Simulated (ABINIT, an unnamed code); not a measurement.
# Quasiparticle gap of BaO (Fm-3m) in ABINIT, part 3 of 3

Wanted: ground state, empty states, screening and self-energy for BaO (Fm-3m).

ABINIT 10.8.3; PBE and many-body steps on it, plane waves. Known limits of the many-body steps: not at the basis limit; no spin-orbit coupling.

So far. Step 4 (Empty states on the mesh, 6×6×6 mesh, 556 bands): On this mesh the gap is 1.938 eV. Step 5 (Screening, 6×6×6 mesh, 548 bands, screening to 381 eV): Local fields lower ε∞ by 11 %.

The database entry behind the starting cell differs from later determinations by our own check (about 0.7 % short), so it need not match the best structure at ambient conditions.

### 6. Self-energy, 6×6×6 mesh, 548 bands, screening to 381 eV

The self-energy is evaluated for the states that the input lists, and the levels follow from it, in one-shot runs by the linearised quasiparticle equation.

This step: G0W0 on PBE, plane waves, norm-conserving pseudopotentials.

run.abi

```
acell 3*1.0 Angstrom
rprim 
  -0.000000000000 2.750000000000 2.750000000000
  2.750000000000 -0.000000000000 2.750000000000
  2.750000000000 2.750000000000 -0.000000000000
ntypat 2
znucl 56 8
natom 2
typat 1 2
xred 
  0.000000000000 0.000000000000 0.000000000000
  0.500000000000 0.500000000000 0.500000000000
pp_dirpath "pseudos"
pseudos "Ba.upf, O.upf"
ecut 36
ngkpt 6 6 6
nshiftk 1
shiftk 0 0 0
kptopt 1
chksymbreak 0
istwfk *1
occopt 1
irdwfk 1
optdriver 4
nband 548
gwcalctyp 0
ecutsigx 36
symsigma 1
nkptgw 2
kptgw 
  0.5000000000 0.5000000000 0.0000000000
  0.0000000000 0.0000000000 0.0000000000
bdgw 
  6 10
  6 12
ecuteps 14
irdscr 1
ppmodel 1
indata_prefix "in"
outdata_prefix "out"
tmpdata_prefix "tmp"
```

Started as:

```
OMP_NUM_THREADS=1 mpirun -n 8 abinit run.abi > log
```

Numbers of over 12 decimals in the logs are rounded to 6 here.

Log:

```text
.Version 10.8.3 of ABINIT. v10.8.2 released Aug 2026.

 Symmetries : space group Fm -3 m (#225); Bravais cF (face-center cubic)
[... echo of the input left out ...]
== DATASET  1 ==================================================================
-   mpi_nproc: 8, omp_nthreads: 1 (-1 if OMP is not activated)

--- !DatasetInfo
iteration_state: {dtset: 1, }
dimensions: {natom: 2, nkpt: 16, mband: 548, nsppol: 1, nspinor: 1, nspden: 1, mpw: 2914, }
cutoff_energies: {ecut:  36.0, pawecutdg:  -1.0, }
electrons: {nelect:   1.60000000E+01, charge:   0.00000000E+00, occopt:   1.00000000E+00, tsmear:   1.00000000E-02, }

 SIGMA: Calculation of the GW corrections

 Based on a program developped by R.W. Godby, V. Olevano, G. Onida, and L. Reining.
 Incorporated in ABINIT by V. Olevano, G.-M. Rignanese, and M. Torrent.
.Using double precision arithmetic ; gwpc =  8

[... cell and pseudopotentials left out ...]
--------------------------------------------------------------------------------

 ==== K-mesh for the wavefunctions ====
 Number of points in the irreducible wedge :    16
[... list of points left out ...]
 Together with 48 symmetry operations and time-reversal symmetry
 yields   216 points in the full Brillouin Zone.

 ==== Q-mesh for screening function ====
 Number of points in the irreducible wedge :    16
[... list of points left out ...]
 Together with 48 symmetry operations and time-reversal symmetry
 yields   216 points in the full Brillouin Zone.

 vcoul_init : cutoff-mode = AUXILIARY_FUNCTION
 q-points for optical limit:   1
     1)      0.000010    0.000020    0.000030
 setmesh: FFT mesh size selected  =    40x   40x   40
          total number of points  =        64000

 Number of electrons calculated from density =   16.0000; Expected =   16.0000
 average of density, n =  0.057003
 r_s =    1.6119
 omega_plasma =   23.0305 [eV]

 === KS Band Gaps ===
  >>>> For spin  1
   Minimum direct gap =   1.9384 [eV], located at k-point      :   0.5000  0.5000  0.0000
   Fundamental gap    =   1.9384 [eV], Top of valence bands at :   0.5000  0.5000  0.0000
                                       Bottom of conduction at :   0.5000  0.5000  0.0000
 SIGMA fundamental parameters:
 PLASMON POLE MODEL  1
 number of plane-waves for SigmaX                 2891
 number of plane-waves for SigmaC and W            725
 number of plane-waves for wavefunctions          2891
 number of bands                                   548
 number of independent spin polarizations            1
 number of spinorial components                      1
 number of k-points in IBZ                          16
 number of q-points in IBZ                          16
 number of symmetry operations                      48
 number of k-points in BZ                          216
 number of q-points in BZ                          216
 number of frequencies for dSigma/dE                 9
 frequency step for dSigma/dE [eV]                0.25
 number of omega for Sigma on real axis              0
 max omega for Sigma on real axis  [eV]           0.00
 zcut for avoiding poles [eV]                     0.10

 EPSILON^-1 parameters (SCR file):
 dimension of the eps^-1 matrix on file            725
 dimension of the eps^-1 matrix used               725
 number of plane-waves for wavefunctions          2891
 number of bands                                   548
 number of q-points in IBZ                          16
 number of frequencies                               2
 number of real frequencies                          1
 number of imag frequencies                          1

 matrix elements of self-energy operator (all in [eV])

 Perturbative Calculation

--- !SelfEnergy_ee
iteration_state: {dtset: 1, }
kpoint     : [   0.500,    0.500,    0.000, ]
spin       : 1
KS_gap     :    1.938
QP_gap     :    3.119
Delta_QP_KS:    1.180
data: !SigmaeeData |
     Band     E0 <VxcDFT>   SigX SigC(E0)      Z dSigC/dE  Sig(E)    E-E0       E
        6   5.561 -18.624 -23.592   3.803   0.759  -0.318 -19.508  -0.884   4.677
        7   5.561 -18.624 -23.592   3.803   0.759  -0.318 -19.508  -0.884   4.677
        8   5.775 -18.633 -23.439   3.624   0.764  -0.310 -19.536  -0.902   4.872
        9   7.713  -8.673  -4.540  -3.804   0.846  -0.182  -8.395   0.278   7.991
       10  11.860 -11.623  -6.729  -4.188   0.833  -0.201 -11.036   0.587  12.447

--- !SelfEnergy_ee
iteration_state: {dtset: 1, }
kpoint     : [   0.000,    0.000,    0.000, ]
spin       : 1
KS_gap     :    4.097
QP_gap     :    5.229
Delta_QP_KS:    1.132
data: !SigmaeeData |
     Band     E0 <VxcDFT>   SigX SigC(E0)      Z dSigC/dE  Sig(E)    E-E0       E
        6   5.336 -18.452 -23.582   3.948   0.755  -0.324 -19.345  -0.893   4.443
        7   5.336 -18.452 -23.582   3.948   0.755  -0.324 -19.345  -0.893   4.443
        8   5.336 -18.452 -23.582   3.948   0.755  -0.324 -19.345  -0.893   4.443
        9   9.432  -9.183  -5.000  -3.899   0.841  -0.189  -8.944   0.239   9.671
       10  10.476  -9.827  -4.987  -4.205   0.840  -0.190  -9.294   0.533  11.008
       11  10.476  -9.827  -4.987  -4.205   0.840  -0.190  -9.294   0.533  11.008
       12  10.476  -9.827  -4.987  -4.205   0.840  -0.190  -9.294   0.533  11.008

== END DATASET(S) ==============================================================
================================================================================

 -outvars: echo values of variables after computation  --------
           etotal      0.0000000000E+00
            nband         548
             nkpt          16
          spgroup         225
 [... the other variables as echoed above ...]

 Calculation completed.
```

Numbers from this step:

```yaml
g0w0_gap_on_the_points_computed: 3.119 eV
starting_gap_on_the_mesh: 1.938 eV
k_of_the_valence_top: 0.5, 0.5, 0
k_of_the_conduction_bottom: 0.5, 0.5, 0
z_at_the_valence_top: 0.764
z_at_the_conduction_bottom: 0.846
least_direct_g0w0_gap_on_the_computed_points: 3.119 eV
```

The gap on the mesh goes from 1.94 eV to 3.12 eV, a correction of +1.18 eV.

Limits: finite bands, cutoff and mesh; no spin-orbit coupling. v1 is the top filled band, c1 the lowest empty one. Levels before and after the correction, in eV, zero at the valence-band top of each column:

```
           conduction bottom  valence top
Kohn-Sham               1.94         0.00
     G0W0               3.12         0.00
```

```csv
,level,energy (eV)
Kohn-Sham,(0.5 0.5 0) v3-v2,-0.213
Kohn-Sham,(0.5 0.5 0) v1,0.000
Kohn-Sham,(0.5 0.5 0) c1,1.938
Kohn-Sham,(0.5 0.5 0) c2,6.085
G0W0,(0.5 0.5 0) v3-v2,-0.195
G0W0,(0.5 0.5 0) v1,0.000
G0W0,(0.5 0.5 0) c1,3.119
G0W0,(0.5 0.5 0) c2,7.575
```

### 8. What came out

- PBE gap: 1.94 eV, direct
- G0W0 gap on the mesh: 3.12 eV
- GW settings: 6×6×6 mesh, 548 bands, screening to 381 eV, Godby-Needs plasmon pole
- known limits: not at the basis limit; no spin-orbit coupling

What this shows: G0W0 moves the gap on the mesh from 1.94 eV to 3.12 eV (+1.18 eV), with Z of 0.76 and 0.85 at the edges. Local fields lower the RPA ε∞ on this mesh from 4.49 to 4.01. Only 2 of the mesh's irreducible points were corrected, so a valley elsewhere could overtake. The dearest step here is «screening». Bands and cutoff are finite, so the gap is not at the basis limit. The miss can reach some tenths of an eV and take either sign; the mesh is an error of its own. In the G0W0 run levels were corrected at 2 k points alone, so a gap called «on the mesh» is the least over those, and an edge elsewhere would be missed. The many-body steps are scalar-relativistic: spin-orbit coupling is not in them.

[Paths, hosts, dates, memory and timing lines, banners, echoed tables and standing remarks are left out of the program output.]

[Logs are printed without paths, hosts, clocks, repeated set-up lines and the standing remarks that a program may print on its own settings, such as how far it seeks lower states.]

[Runs of the session that timed out or met a known fault of the program may be left out.]

[Hosts, paths, dates, database ids (printed as entryN), source tags and the programs' standing remarks are cut or masked in the printed files.]

[G0W0 gaps are taken among the corrected bands and points alone; a level outside them can change the order at an edge.]

[Where the unnamed code stands beside ABINIT at settings called matched, ABINIT's density can come from a denser mesh and the files from another edition; pairs whose starting gaps differed by over 0.03 eV were left out, so agreement reads better than it is.]
